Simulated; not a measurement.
# Si_i (4-fold void) in SiC (P6_3mc), charge +1, part 2 of 2

Aim: the structure, spin and electronic states of Si_i (4-fold void) in SiC (P6_3mc) with charge +1. The model is a cell of 108 host atoms with 1 Si put in.

Plane-wave PAW DFT, r2SCAN; relaxation and single points of a defect supercell at fixed charge in a uniform background.

So far. Step 2 (Geometry, r2SCAN): Among the atoms that came to bonding distance: Si52–Si16 2.23 Å (from 3.08); Si52–Si64 2.37 Å (from 3.08); Si52–Si66 2.41 Å (from 3.08).

### Step 3. Levels and charges at this geometry

Level of this step: plane-wave PAW DFT, r2SCAN; single point of a charged defect supercell on the structure relaxed with r2SCAN; PAW set soft_1.

The relaxed structure is kept and the sampling changed to a 2×2×2 shifted mesh. This run also reports how far each state near the gap is spread, and the spin density at the nuclei.

The sampling is now a 2×2×2 shifted mesh.

qp1_M1.point/input.yaml

```yaml
crystal:
  checkpoint: "../qp1_M1.relax.run"
  host: checkpoint
total_charge: 1
basis:
  ecutwfc: 500
  xc_grid: 2
hamiltonian:
  xc: r2scan
  pseudopotentials: { kind: paw, paw: { folder: soft_1 } }
kpoints:
  mp_grid: { grid: [2, 2, 2], shift: [0.5, 0.5, 0.5] }
magnetization:
  spin_polarized: true
  initial_magnetization: 1
  spin_locking: { lock_magnetization: hard }
scf:
  occupations: { method: fermi_dirac, width: 0.01 }
  max_iter: 60
output:
  forces: true
  eigenvalues: true
  charged_corrections:
    epsilon: [7.09, 7.09, 7.35]
    static_epsilon: [10.43, 10.43, 10.95]
    defect_position: [0.666667, 0.666667, 0.124613]
  eigenstates: { localisation: true }
  populations: true
  efg: {}
  band_densities: [{ bands: [v1, v1] }, { bands: [c1, c1] }]
  write_density: true
  write_potential: true
  volumetric_format: npy
checkpoint:
  read: "../qp1_M1.relax.run"
  write: "../qp1_M1.point.run"
  compress: false
  write_wavefunctions: false
  write_every: 100000
```

Command:

```console
$ dft run input.yaml --threads 4 --pin off --max-ram 15073MiB --backend cpu --events-out ev --progress --plain --runs-dir out
```

Numbers of over 12 decimals in the logs are rounded to 6 here.

The log of the run:

```text
[...]
crystal.checkpoint: the structure is that of <dir>, a `relax` run, at its step 20: its result, under r2scan at a charge of 1 e; 109 atoms read, 0 with a starting moment; crystal.structure_sha256 for this input is
[...]
Crystal: 109 atoms, lattice volume = 1116.095 Å³
Basis set: ecut = 500 eV, 28399 PW (Γ), exchange–correlation on 144×144×240 points (8 copies of the dense FFT grid, shifted against one another)
Bands: 327, of which v1, the nominal top of the filled ones, is band 218 counted from 1 (217 counted from 0)
Symmetry: 1 space group operations
[...]
k-points: 4 of 8 (time reversal used)
[...]
Stability of the state it starts from, as read at its close in the collinear treatment: not read, because the mixer in use, unlike msr1, does not test its closes by its own steps (another_mixer); its run was given moments
Starting moments: Σ|m| = 1 μB on 109 of 109 sites; this step starts from the density that it was given
[...]
SCF iter  11: F=-48771.972871 eV  HF=-48771.972871 eV  |F-HF|=2.22e-9  |Δ(HF+E_count)|=   1.63e-8  Δρ=5.15e-7 (↑5.15e-7 ↓5.13e-7)  dr2=8.98e-9  dr2_τ=3.81e-11  dr2_m=1.66e-10  M=1.000 μB ∫|m|=1.133 μB  ethr=8.88e-12  ⟨swp⟩=8.5  Hψ=13972  notcnv=0
SCF 1 converged in 11 iterations: F = -48771.972871 eV  dr2 = 8.98e-9
[...]
this state was not tested for a lower state beside it, because the mixer in use, unlike msr1, does not test its closes by its own steps (another_mixer; see scf.mixing.algorithm and scf.lower_state_search)
SCF converged after 11 iterations
Magnetization: 1.0000 μB (218.0000 up, 217.0000 down)
Absolute magnetization: 1.1348 μB (∫|ρ↑−ρ↓|, with the PAW one-centre terms)
[...]
Per-site moments (μB) at R_I (Å): [(1.1940703921996597e-5, 0.775626), (9.22257360068915e-5, 0.775654), (1.0396724190127611e-5, 0.776322), [... 106 left out ...]
Free energy (F): -48771.972871 eV
[...]
Internal energy: -48771.972871 eV  (E = F + TS)
E sigma→0 (E₀):  -48771.972871 eV
Fermi energy:    10.989179 (↑ 11.569944, ↓ 10.928181) eV
[...]
--- Forces (eV/Å), atoms counted from 1 ---
  atom   1  Si     0.03967734    -0.02249031     0.04373845
  atom   2  Si    -0.04122870     0.01403880     0.00041115
  [... 55 atoms left out ...]
  atom  58  C     -0.00750827    -0.01565296    -0.09715279
  [... 1 atom left out ...]
  atom  60  C      0.10592785    -0.05172674     0.07306555
  [... 9 atoms left out ...]
  atom  70  C     -0.04680337     0.00513519    -0.08246840
  [... 17 atoms left out ...]
  atom  88  Si    -0.04562552     0.01301435    -0.02284896
  [... 7 atoms left out ...]
  atom  96  C      0.06819229    -0.02983391    -0.02981772
  [... 3 atoms left out ...]
  atom 100  Si    -0.03749408    -0.00882355     0.03636521
  [... 1 atom left out ...]
  atom 102  Si    -0.03898641     0.00838438     0.04229053
  [... 3 atoms left out ...]
  atom 106  C      0.00543865    -0.01942338    -0.07007076
  [... 1 atom left out ...]
  atom 108  C      0.04205469    -0.03669993     0.02911226
  atom 109  Si     0.07537720    -0.01681021    -0.04150062
  max |Σ_I F_I| component: 2.56e-2 eV/Å
--- PAW observables at the nuclei: V_zz in 10²¹ V/m², potentials from the cell's mean, atoms counted from 1 ---
  [... 114 lines on atoms farther from the defect left out ...]
  atom  58  C  V_zz =    +1.167122   η = 0.3419   by run symmetry: allowed
            electrostatic potential = -418.683317 V   contact ρ = 865.910970 e/Å³   contact ρ_s (e/Å³): all electrons +0.138176, valence +0.152467
  [... 2 lines on atoms farther from the defect left out ...]
  atom  60  C  V_zz =    -1.611519   η = 0.8185   by run symmetry: allowed
[...]
atom  70  C  V_zz =    -1.534483   η = 0.7628   by run symmetry: allowed
[...]
atom  88  Si V_zz =    -3.784813   η = 0.1967   by run symmetry: allowed
[...]
atom  96  C  V_zz =    -0.550431   η = 0.4044   by run symmetry: allowed
[...]
atom 100  Si V_zz =    +3.613064   η = 0.5716   by run symmetry: allowed
[...]
atom 102  Si V_zz =    +3.692902   η = 0.5436   by run symmetry: allowed
[...]
atom 106  C  V_zz =    -0.459047   η = 0.2780   by run symmetry: allowed
[...]
atom 108  C  V_zz =    +0.176714   η = 0.7152   by run symmetry: allowed
[...]
atom 109  Si V_zz =    +7.747986   η = 0.4545   by run symmetry: allowed
[...]
F Makov-Payne    = n/a  (the rows are of the electrons' constant alone; dft place-levels tells what screens the charge)
[...]
--- Band table (eV; the first three rows and the last of 8) ---
[...]
[... further k-points left out ...]
--- Löwdin populations: 109 sites ---
  site symbol       q [e]    m [muB]
     0     Si      2.9264     0.0000
     1     Si      2.9219     0.0002
  [... 55 atoms left out ...]
    57      C      4.9663     0.0283
  [... 1 atom left out ...]
    59      C      4.8954     0.0193
  [... 9 atoms left out ...]
    69      C      4.8890     0.0251
  [... 17 atoms left out ...]
    87     Si      2.9507     0.0001
  [... 7 atoms left out ...]
    95      C      4.9463     0.0494
  [... 3 atoms left out ...]
    99     Si      2.9578     0.0120
  [... 1 atom left out ...]
   101     Si      2.9550     0.0113
  [... 3 atoms left out ...]
   105      C      4.9448     0.0510
  [... 1 atom left out ...]
   107      C      4.9703     0.0248
   108     Si      3.1290     0.3435
  spilling = 0.010864 (of n_electrons = 435.000000)
--- Band densities, each state counted as filled ---
  window                                       electrons  max residual (eV)  cut levels
  bands: [v1, v1]                    1.000000 + 1.000000             4.7e-4           0
  bands: [c1, c1]                    1.000000 + 1.000000             1.4e-4           0
```

It took 8 min on 4 threads of Arm Neoverse V2, shared host; peak memory 9.2 GiB; 30 min of CPU time.

In the SCF lines HF is the Harris–Foulkes energy and dr2 the Hartree energy of the density residual, in eV; the loop may stop once dr2 is under the threshold and the program's other checks hold. Hψ counts applications of the Hamiltonian.

Under r2SCAN at a 2×2×2 shifted mesh the largest force component on this structure is 0.18 eV/Å, so it isn't at rest in these settings.

States next to the filling edge at the first k-point, on the run's own zero (eigenstates.tsv). The participation number counts the atoms that a state is spread over, of 109; bands count from 0.

| spin | band | energy (eV) | occupation | participation | largest share on | share |
| --- | --- | --- | --- | --- | --- | --- |
| down | 211 | 8.950 | 1.00 | 67.7 | C23 | 0.03 |
| down | 212 | 9.037 | 1.00 | 76.1 | C19 | 0.03 |
| down | 213 | 9.104 | 1.00 | 69.7 | C47 | 0.03 |
| down | 214 | 9.187 | 1.00 | 71.9 | C94 | 0.03 |
| down | 215 | 9.281 | 1.00 | 71.7 | C33 | 0.02 |
| down | 216 | 10.702 | 1.00 | 16.6 | Si52 | 0.20 |
| down | 217 | 11.374 | 0.00 | 17.4 | Si109 | 0.19 |
| down | 218 | 12.490 | 0.00 | 100.5 | Si109 | 0.02 |
| down | 219 | 12.586 | 0.00 | 81.8 | Si63 | 0.02 |
| down | 220 | 12.775 | 0.00 | 96.4 | Si64 | 0.02 |
| down | 221 | 12.873 | 0.00 | 93.1 | Si16 | 0.02 |
| up | 212 | 9.029 | 1.00 | 75.2 | C19 | 0.03 |
| up | 213 | 9.098 | 1.00 | 69.1 | C81 | 0.03 |
| up | 214 | 9.173 | 1.00 | 73.9 | C94 | 0.03 |
| up | 215 | 9.276 | 1.00 | 70.5 | C33 | 0.02 |
| up | 216 | 10.316 | 1.00 | 18.3 | Si109 | 0.17 |
| up | 217 | 10.823 | 1.00 | 18.3 | Si52 | 0.17 |
| up | 218 | 12.460 | 0.00 | 100.9 | Si88 | 0.02 |
| up | 219 | 12.563 | 0.00 | 87.2 | Si63 | 0.02 |
| up | 220 | 12.749 | 0.00 | 96.3 | Si88 | 0.02 |
| up | 221 | 12.844 | 0.00 | 95.7 | Si16 | 0.02 |
| up | 222 | 13.122 | 0.00 | 53.1 | Si52 | 0.07 |

Under r2SCAN at the first k-point of a 2×2×2 shifted mesh, the highest filled state is spin up, spread over 18 of 109 atoms, and the lowest empty one, 0.55 eV above it, is spin down, spread over 17 of 109 atoms.

Löwdin populations of the atoms near the centre, and their excess over far atoms of the same element, which can also hold differences between inequivalent host sites (the log counts sites from 0):

```csv
atom,distance from the centre (Å),electrons,excess
Si109,0.82,3.129,0.195
Si100,1.91,2.958,0.024
Si102,1.93,2.955,0.021
Si88,2.06,2.951,0.017
C70,2.14,4.889,-0.084
C60,2.14,4.895,-0.078
C96,2.21,4.946,-0.027
C106,2.23,4.945,-0.028
```

The largest moments in the atoms' spheres: Si109 0.08, C106 0.04, C96 0.03, Si52 0.03, C58 0.02, C70 0.02 μB.

Contact couplings A = (2/3) μ0 ge μB gN μN ρs / (2S h), for each element's most abundant magnetic isotope:

```csv
atom,isotope,distance from the centre (Å),contact spin density (e/Å³),A (MHz)
Si109,29Si,0.82,4.49,-591.3
Si52,29Si,2.65,1.71,-224.9
Si102,29Si,1.93,0.200,-26.3
C96,13C,2.21,0.149,24.8
Si100,29Si,1.91,0.187,-24.6
C106,13C,2.23,0.142,23.6
C58,13C,2.29,0.138,23.0
C82,13C,3.76,0.138,22.9
C108,13C,2.24,0.124,20.7
C103,13C,3.80,0.120,20.0
```

Spin density in the ac plane at fractional y = 0.667, through the centre, with atoms of Si and C within 0.45 Å of it.

Values in e/Å³, 13 rows by 16 columns, each cell a mean:
```
0.00 0.00 0.00 0.00 0.00 0.00 0.00 0.00 0.00 0.00 0.00 0.00 0.00 0.00 0.00 0.00
0.00 0.00 0.00 0.00 0.00 0.01 0.00 0.00 0.00 0.00 0.01 0.01 0.00 0.00 0.00 0.00
0.00 0.00 0.00 0.00 0.00 0.00 0.00 0.00 0.00 0.00 0.00 0.00 0.00 0.00 0.00 0.00
0.00 0.00 0.00 0.00 0.00 0.00 0.00 0.00 0.00 0.00 0.00 0.00 0.00 0.00 0.00 0.00
0.00 0.00 0.00 0.00 0.00 0.00 0.00 0.00 0.00 0.00 0.00 0.00 0.00 0.00 0.00 0.00
0.00 0.00 0.00 0.00 0.00 0.00 0.00 0.00 0.00 0.00 0.00 0.00 0.00 0.00 0.00 0.00
0.00 0.00 0.00 0.00 0.00 0.00 0.00 0.00 0.00 0.00 0.00 0.00 0.00 0.00 0.00 0.00
0.00 0.00 0.00 0.00 0.00 0.00 0.00 0.00 0.00 0.00 0.00 0.00 0.00 0.00 0.00 0.00
0.00 0.00 0.00 0.00 0.00 0.00 0.00 0.00 0.00 0.00 0.00 0.00 0.00 0.00 0.00 0.00
0.00 0.00 0.00 0.00 0.00 0.00 0.00 0.00 0.00 0.00 0.00 0.00 0.00 0.00 0.00 0.00
0.00 0.00 0.00 0.00 0.00 0.01 0.01 0.00 0.00 0.01 0.05 0.04 0.00 0.01 0.00 0.00
0.00 0.00 0.00 0.00 0.01 0.04 0.03 0.01 0.00 0.05 0.14 0.10 0.01 0.00 0.00 0.00
0.00 0.00 0.00 0.00 0.00 0.00 0.00 0.00 0.00 0.00 0.01 0.00 0.00 0.00 0.00 0.00
```
Columns run along a (9.2 Å), rows up along c (15.1 Å). Atoms in or near the plane, at fractional coordinates: Si at (0.00, 0.50), Si at (0.00, 0.00), C at (0.00, 0.87), C at (0.00, 0.38), Si at (0.33, 0.50), Si at (0.33, 0.00), C at (0.34, 0.87), C at (0.33, 0.37), Si at (0.67, 0.50), Si at (0.68, 0.00), C at (0.67, 0.87), C at (0.67, 0.37).

Electrostatic potential energy in the ac plane at fractional y = 0.667, through the centre, with atoms of Si and C within 0.45 Å of it. With pseudopotentials it is smooth inside the atoms' cores, unlike the true potential.

Ten even steps from '0' (-26 eV) to '9' (13 eV), each cell a mean:
```
21589851212799861212799731
57899987558999987568999986
02798983003898972005889860
13776785115766773126766762
99876789999876789999877899
99999999999999999999999999
99988899999988899999988999
99876789999876789999866899
99887789999877889999877899
99999999999999999999999999
46899986447899986457999875
41489851331689841422798722
21589962112799851213899731
57899997568999987568999986
02798983004888871005988850
14776774115866773126866762
99887789999876789999877899
99999999999999999999999999
99988899988888888899988899
99866788632477632478876789
99877888510167410278877789
99999999865788766789999999
56899986457888886557899875
31488851321788850321788721
```
Columns run along a (9.2 Å; values clipped at the 3rd and 97th percentile), rows up along c (15.1 Å). Atoms in or near the plane, at fractional coordinates: Si at (0.00, 0.50), Si at (0.00, 0.00), C at (0.00, 0.87), C at (0.00, 0.38), Si at (0.33, 0.50), Si at (0.33, 0.00), C at (0.34, 0.87), C at (0.33, 0.37), Si at (0.67, 0.50), Si at (0.68, 0.00), C at (0.67, 0.87), C at (0.67, 0.37).

Valence density in the ac plane at fractional y = 0.667, through the centre, with atoms of Si and C within 0.45 Å of it. It is the smooth field of the valence electrons, not physical close to the nuclei.

Ten even steps from '0' (0.1 e/Å³) to '9' (1.6 e/Å³), each cell a mean:
```
11110111111100111111100111
54100013553100014552100024
98410137997310148995211259
87421136886311247885311358
21111111111111111111111111
00011100000011100000011000
00123310000133210000233200
00134320000234310001244210
00011100000011100000111100
00001100000011000000011000
11122221111122211111222211
01222221001222221012222221
11110011111100111111100111
64100013553100014542000125
98410137996210148995211259
87421136886311247885211258
11110111111110111111111111
00011100000001000000011000
00123210000122210000133210
00234311111334321111234310
00011112221222211221111100
00011001222111112211011000
11122211122222222111222211
01222221002222221012222221
```
Columns run along a (9.2 Å), rows up along c (15.1 Å). Atoms in or near the plane, at fractional coordinates: Si at (0.00, 0.50), Si at (0.00, 0.00), C at (0.00, 0.87), C at (0.00, 0.38), Si at (0.33, 0.50), Si at (0.33, 0.00), C at (0.34, 0.87), C at (0.33, 0.37), Si at (0.67, 0.50), Si at (0.68, 0.00), C at (0.67, 0.87), C at (0.67, 0.37).

From the caveats of place-levels on the r2SCAN run of this state at a 2×2×2 shifted mesh, each cut to its opening words:

- charge +1 (1 μB): it parts from the run at its places by a charge that spreads by about 1.9 Å along one vector (1.4 Å or more is wide), by its potential at epsilon [7.09, 7.09, [...]
- charge +1 (1 μB): flagged: stability check not made

### Step 4. Summary of results

| Quantity | Value |
| --- | --- |
| charge | +1 |
| total moment | 1.00 μB, locked in the input |
| energy gained in the first finished relaxation of this state as set up | 11.74 eV, from the start as set up |
| largest displacement from the places given at the start | 1.13 Å |
| neighbours of Si109 | C 1.75, C 1.95, C 1.97, Si 2.10, Si 2.26, Si 2.43, Si 2.47 Å |
| highest filled state at the first k-point | spin up, spread over 18 of 109 atoms |
| lowest empty state at the first k-point | 0.55 eV above it, spin down, spread over 17 of 109 atoms |

At charge +1 the cell relaxes by 11.74 eV from its start (a figure that depends in part on that start) in its first finished relaxation; after the last one (r2SCAN) atoms stand up to 1.13 Å from the places given at the start; at the first k-point the highest filled state is spread over 18 of 109 atoms and the lowest empty one lies 0.55 eV above it. place-levels (r2SCAN) holds charge +1 at 1 μB, and puts (+2/+1) at 1.73 eV (no change of the lowest state) and (+1/0) at 1.36 eV (no change of the lowest state) above the valence top, with a gap of 2.37 eV. The energy fell by 11.744 eV from the randomly displaced start; against the sites as typed, Si52 ends farthest off, by 1.13 Å, once the mean shift is taken out. Si109 ends 0.82 Å from where it was put, so the defect's name tells the start alone. Against a neutral run at the same places, place-levels reads the difference in charge as wide (1.90 Å where it is widest against the cell, wide from 1.39 Å); the carrier so read can be that of either run. Keep in mind: r2SCAN makes the gap too small and tends to spread out bound carriers; force components of up to 0.18 eV/Å remain in a run at the final settings.

[Logs are printed without paths, hosts, clocks, repeated set-up lines and the standing remarks that a program may print on its own settings, such as how far it seeks lower states.]

[Hosts, paths, dates, database ids (printed as entryN), source tags and the programs' standing remarks are cut or masked in the printed files.]

[A defect's name tells the site on which it was built; relaxed atoms can leave that site.]

[For some hosts the program warned that the k-mesh of the response run may be too coarse for force constants and the static dielectric constant; such warnings are not shown here.]
